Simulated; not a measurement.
# V_P (+3) in a 54-atom cell of BP (F-43m), part 2 of 2

Wanted: the geometry of V_P at charge +3 in BP (F-43m), and the states that it brings. We take a cell of 54 host atoms with 1 P taken out.

Plane-wave PAW DFT, r2SCAN; relaxation and single points of a defect supercell at fixed charge in a uniform background.

So far: The starting structure; Relaxing the atoms, r2SCAN.

### 3. Single point

Level of this step: plane-wave PAW DFT, r2SCAN; single point of a charged defect supercell on the structure relaxed with r2SCAN; PAW set soft_1.

This run also reports how far each state near the gap is spread, and the spin density at the nuclei.

Input file qp3_M2.point/input.yaml:

```yaml
crystal:
  checkpoint: "../qp3_M2.relax.run"
  host: checkpoint
total_charge: 3
basis:
  ecutwfc: 500
  xc_grid: 2
hamiltonian:
  xc: r2scan
  pseudopotentials: { kind: paw, paw: { folder: soft_1 } }
kpoints:
  mp_grid: { grid: [2, 2, 2], shift: [0.5, 0.5, 0.5] }
magnetization:
  spin_polarized: true
  initial_magnetization: 2
  spin_locking: { lock_magnetization: hard }
scf:
  occupations: { method: fixed }
  max_iter: 80
output:
  forces: true
  eigenvalues: true
  charged_corrections:
    epsilon: 9.31
    static_epsilon: 9.42
    defect_position: [0.25, 0.583333, 0.583333]
  eigenstates: { localisation: true }
  populations: true
  efg: {}
checkpoint:
  read: "../qp3_M2.relax.run"
  write: "../qp3_M2.point.run"
  compress: false
  write_wavefunctions: false
  write_every: 100000
```

On the command line:

```
> dft run input.yaml --threads 4 --pin off --max-ram 7536MiB --backend cpu --events-out ev --progress --plain --runs-dir out
```

Numbers of over 12 decimals in the logs are rounded to 6 here.

The log of the run:

```text
[...]
crystal.checkpoint: the structure is that of <dir>, a `relax` run, at its step 6: its result, under r2scan at a charge of 3 e; 53 atoms read, 0 with a starting moment; crystal.structure_sha256 for this input is
[...]
Crystal: 53 atoms, lattice volume = 688.559 Å³
Basis set: ecut = 500 eV, 17477 PW (Γ), exchange–correlation on 150×150×150 points (8 copies of the dense FFT grid, shifted against one another)
Bands: 158, of which v1, the nominal top of the filled ones, is band 104 counted from 1 (103 counted from 0)
Symmetry: 1 space group operations
[...]
k-points: 4 of 8 (time reversal used)
[...]
Stability of the state it starts from, as read at its close in the collinear treatment: not read, because the mixer in use, unlike msr1, does not test its closes by its own steps (another_mixer); its run was given moments
Starting moments: Σ|m| = 2 μB on 53 of 53 sites; this step starts from the density that it was given
[...]
SCF iter   1: F=—  HF=-24006.673989 eV  |F-HF|=—  |Δ(HF+E_count)|=         —  Δρ=9.28e-7 (↑9.28e-7 ↓9.24e-7)  dr2=2.60e-8  dr2_τ=6.13e-11  dr2_m=4.45e-11  M=2.000 μB ∫|m|=2.159 μB  β_m=1.20  ethr=3.96e-11  ⟨swp⟩=3.0  Hψ=2940  notcnv=0
[...]
SCF iter   2: F=-24006.673989 eV  HF=-24006.673989 eV  |F-HF|=6.81e-9  |Δ(HF+E_count)|=   5.29e-9  Δρ=7.17e-7 (↑7.17e-7 ↓7.17e-7)  dr2=1.52e-8  dr2_τ=3.51e-11  dr2_m=1.20e-11  M=2.000 μB ∫|m|=2.159 μB  ethr=1.25e-11  ⟨swp⟩=2.0  Hψ=2128  notcnv=0
SCF 1 converged in 2 iterations: F = -24006.673989 eV  dr2 = 1.52e-8
[...]
this state was not tested for a lower state beside it, because the mixer in use, unlike msr1, does not test its closes by its own steps (another_mixer; see scf.mixing.algorithm and scf.lower_state_search)
SCF converged after 2 iterations
Magnetization: 2.0000 μB (105.0000 up, 103.0000 down)
Absolute magnetization: 2.1621 μB (∫|ρ↑−ρ↓|, with the PAW one-centre terms)
[...]
Per-site moments (μB) at R_I (Å): [(0.015223, 0.828113), (0.00747533, 0.832385), (0.014360, 0.825495), [... 50 left out ...]
Free energy (F): -24006.673989 eV
[...]
Internal energy: -24006.673989 eV  (E = F + TS)
E sigma→0 (E₀):  -24006.673989 eV
Fermi energy:    7.400268 (↑ 7.493902, ↓ 7.306634) eV
[...]
--- Forces (eV/Å), atoms counted from 1 ---
  atom   1  B      0.00696245     0.00504480    -0.00936503
  atom   2  P      0.00845195     0.00675538     0.01311869
  [... 1 atom left out ...]
  atom   4  P      0.00104194     0.01018255     0.00827883
  [... 3 atoms left out ...]
  atom   8  P     -0.00653591    -0.00535436     0.00216531
  [... 4 atoms left out ...]
  atom  13  P     -0.01039953     0.00065992    -0.00291279
  [... 1 atom left out ...]
  atom  15  P      0.00820927     0.00859894    -0.00153013
  atom  16  B     -0.00647686    -0.01598483     0.00575496
  [... 11 atoms left out ...]
  atom  28  B     -0.01128240    -0.00551584     0.00130343
  [... 3 atoms left out ...]
  atom  32  B     -0.01114167     0.01026979     0.00391440
  [... 1 atom left out ...]
  atom  34  B     -0.00490274     0.00626975    -0.00475647
  [... 10 atoms left out ...]
  atom  45  P     -0.00197777    -0.00236153     0.00217219
  [... 5 atoms left out ...]
  atom  51  P     -0.00815719     0.01276796    -0.00946824
  [... 2 atoms left out ...]
  max |Σ_I F_I| component: 5.47e-3 eV/Å
--- PAW observables at the nuclei: V_zz in 10²¹ V/m², potentials from the cell's mean, atoms counted from 1 ---
  [... 6 lines on atoms farther from the defect left out ...]
  atom   4  P  V_zz =    +0.835141   η = 0.3342   by run symmetry: allowed
            electrostatic potential = -1493.162025 V   contact ρ = 16084.770841 e/Å³   contact ρ_s (e/Å³): all electrons -0.036669, valence -0.030943
  [... 6 lines on atoms farther from the defect left out ...]
  atom   8  P  V_zz =    +0.983757   η = 0.4475   by run symmetry: allowed
[...]
atom  13  P  V_zz =    +1.144016   η = 0.7293   by run symmetry: allowed
[...]
atom  15  P  V_zz =    +0.787935   η = 0.3874   by run symmetry: allowed
[...]
atom  16  B  V_zz =    +3.105778   η = 0.0239   by run symmetry: allowed
[...]
atom  28  B  V_zz =    +3.108527   η = 0.0217   by run symmetry: allowed
[...]
atom  32  B  V_zz =    +3.115241   η = 0.0169   by run symmetry: allowed
[...]
atom  34  B  V_zz =    +2.819538   η = 0.0183   by run symmetry: allowed
[...]
atom  45  P  V_zz =    +0.776450   η = 0.2676   by run symmetry: allowed
[...]
atom  51  P  V_zz =    +1.031239   η = 0.9276   by run symmetry: allowed
[...]
--- Charged-cell corrections in eV (Makov–Payne, q = +3.000 e, ε = 9.310 of the electrons, 9.420 with the ions) ---
[...]
E_corr1          = +2.276533  (monopole, q²α_M/2εL)
  F Makov-Payne    = n/a  (the rows are of the electrons' constant alone; dft place-levels tells what screens the charge)
[...]
--- Band table (eV; the first three rows and the last of 8) ---
[...]
[... further k-points left out ...]
--- Löwdin populations: 53 sites ---
  site symbol       q [e]    m [muB]
     0      B      3.5241     0.0231
     1      P      4.3298     0.0107
  [... 1 atom left out ...]
     3      P      4.3138    -0.0013
  [... 3 atoms left out ...]
     7      P      4.3136    -0.0023
  [... 4 atoms left out ...]
    12      P      4.3128    -0.0025
  [... 1 atom left out ...]
    14      P      4.3106    -0.0056
    15      B      3.2937     0.2449
  [... 11 atoms left out ...]
    27      B      3.2935     0.2463
  [... 3 atoms left out ...]
    31      B      3.2936     0.2498
  [... 1 atom left out ...]
    33      B      3.3234     0.3197
  [... 10 atoms left out ...]
    44      P      4.3139    -0.0010
  [... 5 atoms left out ...]
    50      P      4.3125    -0.0005
  [... 2 atoms left out ...]
  spilling = 0.008113 (of n_electrons = 208.000000)
```

It took 57 s on 4 threads of Arm Neoverse V1, shared host; peak memory 3.1 GiB; 3.7 min of CPU time.

States next to the filling edge at the first k-point, on the run's own zero (eigenstates.tsv). The participation number counts the atoms that a state is spread over, of 53; bands count from 0.

```csv
spin,band,energy (eV),occupation,participation,largest share on,share
down,97,6.204,1.00,35.6,P39,0.06
down,98,6.335,1.00,44.5,B18,0.03
down,99,6.526,1.00,47.9,B26,0.03
down,100,6.536,1.00,44.8,B9,0.04
down,101,6.570,1.00,47.9,B10,0.04
down,102,7.307,1.00,45.4,B9,0.03
down,103,7.370,0.00,45.0,B9,0.04
down,104,7.540,0.00,11.1,B16,0.15
down,105,9.361,0.00,9.7,B34,0.29
down,106,9.570,0.00,22.5,B16,0.14
down,107,9.575,0.00,23.2,B32,0.16
up,99,6.465,1.00,47.2,B26,0.03
up,100,6.483,1.00,47.3,B10,0.03
up,101,6.489,1.00,44.3,B9,0.04
up,102,6.867,1.00,10.6,B16,0.15
up,103,7.213,1.00,44.4,B9,0.04
up,104,7.240,1.00,44.2,B9,0.04
up,105,8.726,0.00,6.4,B34,0.37
up,106,9.137,0.00,8.9,B16,0.27
up,107,9.139,0.00,8.9,B32,0.29
up,108,9.770,0.00,49.5,B32,0.04
up,109,9.775,0.00,49.6,B16,0.03
```

Under r2SCAN at the first k-point of a 2×2×2 shifted mesh, the highest filled state is spin down, spread over 45 of 53 atoms, and the lowest empty one, 0.06 eV above it, is spin down, spread over 45 of 53 atoms.

Valence electrons by atom (Löwdin), nearest atoms first, with the excess over far atoms of the same element, which can also hold differences between inequivalent host sites (the log counts sites from 0):

| atom | distance from the centre (Å) | electrons | excess |
| --- | --- | --- | --- |
| B34 | 2.39 | 3.323 | -0.186 |
| B16 | 2.40 | 3.294 | -0.215 |
| B32 | 2.40 | 3.294 | -0.216 |
| B28 | 2.41 | 3.293 | -0.216 |
| P8 | 3.30 | 4.314 | -0.009 |
| P45 | 3.30 | 4.314 | -0.009 |
| P51 | 3.31 | 4.313 | -0.010 |
| P13 | 3.31 | 4.313 | -0.010 |

The largest moments in the atoms' spheres: B34 0.11, B32 0.09, B28 0.09, B16 0.09, B9 0.02, B10 0.02 μB.

Isotropic hyperfine couplings from the contact spin densities (Fermi contact term with core polarisation, no dipolar part), the largest:

```csv
atom,isotope,distance from the centre (Å),contact spin density (e/Å³),A (MHz)
B34,11B,2.39,0.274,29.1
B32,11B,2.40,0.249,26.4
B28,11B,2.41,0.243,25.8
B16,11B,2.40,0.241,25.6
B52,11B,5.09,0.141,15.0
B22,11B,5.09,0.140,14.9
B30,11B,5.09,0.140,14.9
B40,11B,5.09,0.117,12.4
B48,11B,5.09,0.117,12.4
B18,11B,5.09,0.117,12.4
```

From the caveats of place-levels on the r2SCAN run of this state at a 2×2×2 shifted mesh, each cut to its opening words:

- charge +3 (2 μB): it parts from the run at its places by a charge that spreads by about 1.8 Å along one vector (1.4 Å or more is wide), by its potential at epsilon 9.31, taken [...]
- charge +3 (2 μB): its alignment with the host at atomic sites is doubtful: the mean over the far sites moves by -0.1387 eV from their farther parts to their nearer, more than [...]
- charge +3 (2 μB): its moments are held at its close (magnetization.spin_locking), by a field of 0.220 eV a Bohr magneton, and its energy and levels are of the state that this [...]
- charge +3 (2 μB): filled levels lie above empty ones at the fixed electron count
- charge +3 (2 μB): flagged: stability check not made

### 4. Results

```
charge                                                                 : +3
total moment                                                           : 2.00 μB, locked in the input
energy over the lowest state of this charge, uncorrected               : 0.43 eV
energy gained in the first finished relaxation of this state as set up : 2.83 eV, from the randomly displaced start
largest displacement from the ideal sites                              : 0.38 Å
atoms nearest to the centre                                            : B 2.39, B 2.40, B 2.40, B 2.41, P 3.30, P 3.30, P 3.31, P 3.31, P 3.31, P 3.31, P 3.32, P 3.32, P 3.32, P 3.32 Å
highest filled state at the first k-point                              : spin down, spread over 45 of 53 atoms
lowest empty state at the first k-point                                : 0.06 eV above it, spin down, spread over 45 of 53 atoms
```

What this shows: At charge +3 the cell relaxes by 2.83 eV from its start (a figure that depends in part on that start) in its first finished relaxation; after the last one (r2SCAN) atoms stand up to 0.38 Å from the ideal sites; at the first k-point the highest filled state is spread over 45 of 53 atoms and the lowest empty one lies 0.06 eV above it. place-levels (r2SCAN) holds charge +3 at 0 μB (lowest) and 2 μB (0.30 eV over the lowest), and puts (+3/+2) at 0.00 eV (with band filling) (no change of the lowest state) above the valence top, with a gap of 1.53 eV. Another run of this charge, with another spin or start, lies 0.43 eV lower under r2SCAN at a 2×2×2 shifted mesh, so this is not the ground state. The energy fell by 2.827 eV from the randomly displaced start; against the sites as typed, B16 ends farthest off, by 0.38 Å, once the mean shift is taken out. Under r2SCAN the spin or a carrier reads as spread out; as far as it is, those hyperfine couplings shrink as the cell grows and aren't those of a centre alone. Limits: r2SCAN makes the gap too small and tends to spread out bound carriers.

[Logs are printed without paths, hosts, clocks, repeated set-up lines and the standing remarks that a program may print on its own settings, such as how far it seeks lower states.]

[Hosts, paths, dates, database ids (printed as entryN), source tags and the programs' standing remarks are cut or masked in the printed files.]

[A defect's name tells the site on which it was built; relaxed atoms can leave that site.]

[For some hosts the program warned that the k-mesh of the response run may be too coarse for force constants and the static dielectric constant; such warnings are not shown here.]
